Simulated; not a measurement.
# Bands by layer and vacuum level of bilayer T-TiS2, part 3 of 3

Wanted: the bands by layer, the work function or ionisation potential, and valence spectra of bilayer T-TiS2.

DFT, PBEsol, plane-wave PAW, default files, scalar-relativistic.

So far, work function, upper face (eV): step 3 (relaxing the atoms) 5.83.

**4. Bands by layer (continued)**

The broadened DOS, unweighted empty DOS by E, zero at the Fermi level; read off at these points:

```
E (eV)  broadened DOS, unweighted empty DOS (states/eV/cell)
 -0.93                                                     0
 -0.82                                                7.1e-5
 -0.72                                                4.3e-4
 -0.62                                               0.00214
 -0.53                                               0.00887
 -0.42                                                0.0307
 -0.33                                                0.0897
 -0.23                                                 0.222
 -0.12                                                 0.475
 -0.03                                                 0.884
  0.07                                                  1.46
  0.17                                                  2.18
  0.28                                                  2.97
  0.38                                                  3.74
  0.47                                                  4.39
  0.57                                                  4.81
  0.68                                                  4.95
  0.78                                                  4.83
  0.88                                                  4.55
  0.97                                                  4.36
  1.07                                                  4.52
  1.18                                                  5.19
  1.27                                                  6.38
  1.38                                                  7.81
  1.48                                                  9.05
  1.57                                                  9.72
  1.68                                                  9.58
  1.77                                                  8.62
  1.88                                                  7.02
  1.98                                                  5.13
  2.08                                                  3.32
```

Recipe: projected DOS times atomic cross section and asymmetry factor (unpolarised light, 54.7° from the beam), occupied states only, Fermi edge at 300 K, a Lorentzian width of 0.05 eV growing by 0.05 eV per eV of binding energy, and a resolution of 0.45 eV. Each atom is damped by exp[−depth/(λ cos θ)], θ = 60° from the normal, λ from the universal curve. Curves are cut 10 eV under the photon energy, above any shell that the free atom's threshold puts out of reach, or at the lower edge of the window: 10.9 eV at 21.2 eV, 15.7 eV at 60 eV, 15.7 eV at 400 eV, 15.7 eV at 1486.7 eV and 15.7 eV at 8047.8 eV. A star in tables and legends marks shells that hold the states left over by the projection (1.0 % of the filled ones), a stand-in for orbitals that the files don't project on. Matrix elements of the solid and inelastic losses aren't modelled, nor non-dipole terms, which matter above 3 keV.

How the area divides among the shells (%):

```
shell  21.2 eV  60 eV  400 eV  1486.7 eV  8047.8 eV
 S 3s      0.0   13.6    30.2       56.7       83.4
 S 3p     60.6   32.1    52.8       36.9       11.8
Ti 4s      0.1    0.4     1.0        2.1        4.4
Ti 3d     39.2   53.8    15.9        4.1        0.3
```

Regions along c: top from 13.7 to 19.8 Å, middle from 9.8 to 13.7 Å.

States with weight above 0.08 nearest the zero at K of the zone, within the window kept, -5.5 to 2.9 eV (levels that the program groups as degenerate share a row):

```
E (eV)  weight, total  weight, top  weight, middle
 -4.20           2.00         0.89            0.22
 -3.98           1.00         0.33            0.33
 -2.96           1.00         0.36            0.27
 -2.59           2.00         0.71            0.57
 -2.40           1.00         0.23            0.54
 -2.22           2.00         0.68            0.63
  1.04           1.00         0.44            0.11
  1.06           1.00         0.45            0.11
  1.51           2.00         0.89            0.23
  1.73           2.00         0.90            0.21
```

States with weight above 0.08 nearest the zero at Γ of the zone, within the window kept, -5.5 to 2.9 eV (levels that the program groups as degenerate share a row):

```
E (eV)  weight, total  weight, top  weight, middle
 -2.95           2.00         0.71            0.58
 -2.90           2.00         0.74            0.52
 -1.94           1.00         0.34            0.31
 -0.47           1.00         0.33            0.34
 -0.16           2.00         0.54            0.92
  0.02           2.00         0.55            0.91
  0.40           2.00         0.90            0.21
  0.42           2.00         0.89            0.22
  1.06           1.00         0.40            0.20
  1.48           1.00         0.32            0.36
```

States with weight above 0.08 nearest the zero at M of the zone, within the window kept, -5.5 to 2.9 eV (levels that the program groups as degenerate share a row):

```
E (eV)  weight, total  weight, top  weight, middle
 -2.31           1.00         0.40            0.19
 -1.66           1.00         0.33            0.33
 -1.43           1.00         0.31            0.38
 -1.36           1.00         0.28            0.43
  0.01           1.00         0.41            0.17
  0.16           1.00         0.34            0.32
  1.47           1.00         0.48            0.03
  1.48           1.00         0.48            0.03
  1.84           1.00         0.47            0.07
  1.86           1.00         0.46            0.07
```

The largest force component on a free atom is 0.101 eV/Å. The relaxation held a dispersion term that this run leaves out, so the two needn't agree; the term doesn't enter the levels. At the Fermi level the DOS is 0.79 states/eV a cell, and on the broadened curves Ti 3d holds 64 % of the total there.

**5. Other settings**

This step: DFT, PBEsol, plane-wave PAW, default files, scalar-relativistic; changed: hamiltonian.hubbard = {"sites": [{"species": "Ti", "l": "d", "u_eff": 1.0}], "double_counting": "amf"}, accuracy = "high", kpoints.mp_grid.grid = [15, 15, 1].

Some settings are changed to see whether the read-outs move.

input.yaml

```yaml
crystal:
  lattice:
    - [3.4120000002, 0.0, 0.0]
    - [-1.7060000001, 2.9548786779, 0.0]
    - [0.0, 0.0, 23.5425]
  atoms:
    - { symbol: S, position: [0.3333333333, 0.6666666667, 0.6718834538] }
    - { symbol: Ti, position: [0.0, 0.0, 0.6126405966] }
    - { symbol: S, position: [0.6666666667, 0.3333333333, 0.553594496] }
    - { symbol: S, position: [0.3333333333, 0.6666666667, 0.446405504] }
    - { symbol: Ti, position: [0.0, 0.0, 0.3873594034] }
    - { symbol: S, position: [0.6666666667, 0.3333333333, 0.3281165462] }
kpoints:
  mp_grid: { grid: [15, 15, 1] }
scf:
  occupations: { method: fermi_dirac, width: 0.02 }
  n_extra_bands: 8
hamiltonian:
  xc: pbesol
  pseudopotentials: { kind: paw }
  hubbard: { sites: [{ species: Ti, l: d, u_eff: 1.0 }], double_counting: amf }
output:
  forces: true
  write_potential: true
  volumetric_format: []
  dos:
    projected: true
    de: 0.05
    e_range: [-30, 12]
    method: { smearing: { sigma: 0.12, scheme: gaussian } }
accuracy: high
```

Launch:

```bash
dft run input.yaml --threads 4 --pin off --max-ram 10240MiB --backend cpu --events-out ev --progress --plain --runs-dir out
```

Numbers of over 12 decimals in the logs are rounded to 6 here.

The program printed:

```text
S: projections on atomic orbitals take those of the free atom [Ne] 3s2 3p4, of charge +0.00 (hamiltonian.pseudopotentials.projection_atoms); the dataset's partial waves leave at most 1.6e-7 of an orbital's norm unspanned inside its sphere
Ti: projections on atomic orbitals take those of the free atom [Ne] 3s2 3p6 3d2 4s2, of charge +0.00 (hamiltonian.pseudopotentials.projection_atoms); the dataset's partial waves leave at most 4.1e-7 of an orbital's norm unspanned inside its sphere
[...]
Crystal: 6 atoms, lattice volume = 237.357 Å³
Basis set: ecut = 420 eV, 4639 PW (Γ), exchange–correlation on 54×54×360 points (8 copies of the dense FFT grid, shifted against one another)
Bands: 32, of which v1, the nominal top of the filled ones, is band 24 counted from 1 (23 counted from 0)
Symmetry: 12 space group operations
[...]
k-points: 27 of 225
[...]
SCF iter   1: F=—  HF=-8497.133792 eV  |F-HF|=—  |Δ(HF+E_count)|=         —  Δρ=4.80e-2  dr2=6.89e0  ethr=3.10e-3  ⟨swp⟩=10.9  Hψ=4690  notcnv=0
[...]
SCF iter  10: F=-8495.450525 eV  HF=-8495.450525 eV  |F-HF|=3.42e-8  |Δ(HF+E_count)|=   2.21e-7  Δρ=4.81e-6  dr2=4.24e-8  ethr=2.08e-10  ⟨swp⟩=17.3  Hψ=8043  notcnv=0
SCF 1 converged in 10 iterations: F = -8495.450525 eV  dr2 = 4.24e-8
[...]
WARN: The input density's exchange-correlation potential varies sharply where the density is thin. Do not read a vacuum level from v_tot or v_xc, or from such a field of the output density. On a cell that repeats whose density bears no net charge and no dipole along the vacuum's axis use v_es (v_loc + v_h of the components); under efield.dipole_correction with no amplitude use v_es + v_field, which holds any external [...]
SCF converged after 10 iterations
Free energy (F): -8495.450525 eV
[...]
Internal energy: -8495.449832 eV  (E = F + TS)
E sigma→0 (E₀):  -8495.450179 eV
Entropy (-TS):   -0.000692 eV (-0.115 meV/atom)
Fermi energy:    0.777413 eV
[...]
DFT+U double counting: amf (around mean field; hamiltonian.hubbard.double_counting)
--- Forces (eV/Å), atoms counted from 1 ---
  atom   1  S      0.00000000    -0.00000000     0.03887050
  atom   2  Ti     0.00000000     0.00000000     0.10249462
  atom   3  S     -0.00000000     0.00000000     0.08311860
  atom   4  S     -0.00000000    -0.00000000    -0.08311860
  atom   5  Ti    -0.00000000    -0.00000000    -0.10249462
  atom   6  S     -0.00000000     0.00000000    -0.03887050
  max |Σ_I F_I| component: 1.39e-17 eV/Å
--- Band table (eV; the first three rows and the last of 27) ---
  k-point 0: bands = [... 20 lower, 0.5907, 0.5907, 0.7690, 0.7690, 1.1884, 1.1884, 1.2068, 1.2068, ... 4 higher]
  k-point 1: bands = [... 20 lower, 0.2731, 0.3056, 0.3604, 0.4832, 1.3303, 1.3723, 1.4529, 1.5019, ... 4 higher]
  k-point 2: bands = [... 20 lower, -0.5010, -0.1107, 0.0819, 0.3730, 1.3706, 1.3773, 1.8410, 1.8784, ... 4 higher]
  k-point 26: bands = [... 20 lower, -1.8505, -1.6546, -1.5062, -1.5062, 1.8726, 1.8981, 2.3122, 2.3122, ... 4 higher]
Occupation matrices written to <dir>
```

It took 8.3 s on 4 threads of Intel Xeon at 2.70GHz, shared host; peak memory 0.8 GiB.

This step gave:

```yaml
free_energy: -8495.4505 eV
energy_at_zero_smearing: -8495.4502 eV
smearing_term_ts: 6.92e-4 eV
fermi_energy: 0.7774 eV
share_of_occupied_states_in_no_projected_shell: 0.0096 of the occupied states in the window
dos_at_the_fermi_level: 0.5612 states/eV/cell
work_function_upper_face: 5.791 eV
work_function_lower_face: 5.791 eV
```

Maxima picked by a test of local sharpness, so broad peaks and shoulders can be missing; peaks within 0.45 eV of a curve's cut are left out. Valence peaks, by row:

```
photon energy (eV)  binding energy (eV)  height (% of the maximum within 13 eV)  main shell  its share (%)
              21.2                 3.95                                   48.88        S 3p           55.4
              21.2                  2.9                                     100       Ti 3d          57.11
               100                12.15                                   24.35        S 3s          71.71
               100                 3.95                                   48.77        S 3p          50.33
               100                  2.9                                     100       Ti 3d          60.65
              1487                12.15                                     100        S 3s          97.03
              1487                    4                                   43.78        S 3p          76.81
              1487                  2.9                                   68.19        S 3p          77.92
              1487                 1.65                                   45.55        S 3p          85.47
              2150                12.15                                     100        S 3s          97.55
              2150                    4                                   33.78        S 3p          74.17
              2150                  2.9                                   50.68        S 3p          78.16
              5415                12.15                                     100        S 3s             98
              5415                    4                                   18.98        S 3p          60.65
              5415                  2.9                                    25.4        S 3p          71.68
```

Spectra as before, but with a recipe of its own (widths, and in some runs the light), which changes peak heights and what is resolved: Gaussian 0.2 eV, Lorentzian 0.2 eV plus 0.08 times the binding energy, unpolarised light, analyser at 45°, emission 0° from the normal, Fermi edge at 300 K; some photon energies differ too.

Side by side:

```
                               quantity  this run  base run  difference
         work function, upper face (eV)    5.7913    5.8238     -0.0325
         work function, lower face (eV)    5.7913    5.8238     -0.0325
DOS at the Fermi level (states/eV/cell)    0.5612     0.789      -0.228
```

One result that differs is the work function, upper face, 5.79 eV against 5.82 eV.

The work function move by 0.03 eV at most against the base run, so this change doesn't matter for them.

**6. Summary of results**

- work function: 5.82 eV

In words: The Fermi level of bilayer T-TiS2 lies 5.82 eV below the vacuum. At 21.2 eV the valence spectrum has its highest listed peaks within 10.5 eV at 1.6 eV (S 3p), 2.9 eV (Ti 3d) and 4.0 eV (S 3p). At 1486.7 eV the valence spectrum has its highest listed peaks within 13 eV at 1.6 eV (S 3p), 2.9 eV (S 3p), 4.0 eV (S 3p) and 12.1 eV (S 3s). The shell named is the one with most of the intensity, cross sections included, not always the one with most states there. In the main run, from 1486.7 eV towards hard X-rays the S 3s share grows by 27 points, as its cross section falls more slowly with photon energy than those of the shells it gains on. The run has no spin polarisation and ends without a clear gap; a semilocal functional can close a small gap by letting bands overlap. The in-plane lattice is the parent's, not this functional's own. Small or evenly spaced maxima in the DOS and spectra can be ripples of the k-mesh.

[Logs are printed without paths, hosts, clocks, repeated set-up lines and the standing remarks that a program may print on its own settings, such as how far it seeks lower states.]

[Hosts, paths, dates, database ids (printed as entryN), source tags and the programs' standing remarks are cut or masked in the printed files.]

[Maps of the electrostatic potential energy from the program leave out the sawtooth potential of an applied field or a dipole correction, so their vacuum need not be flat; work functions include it.]
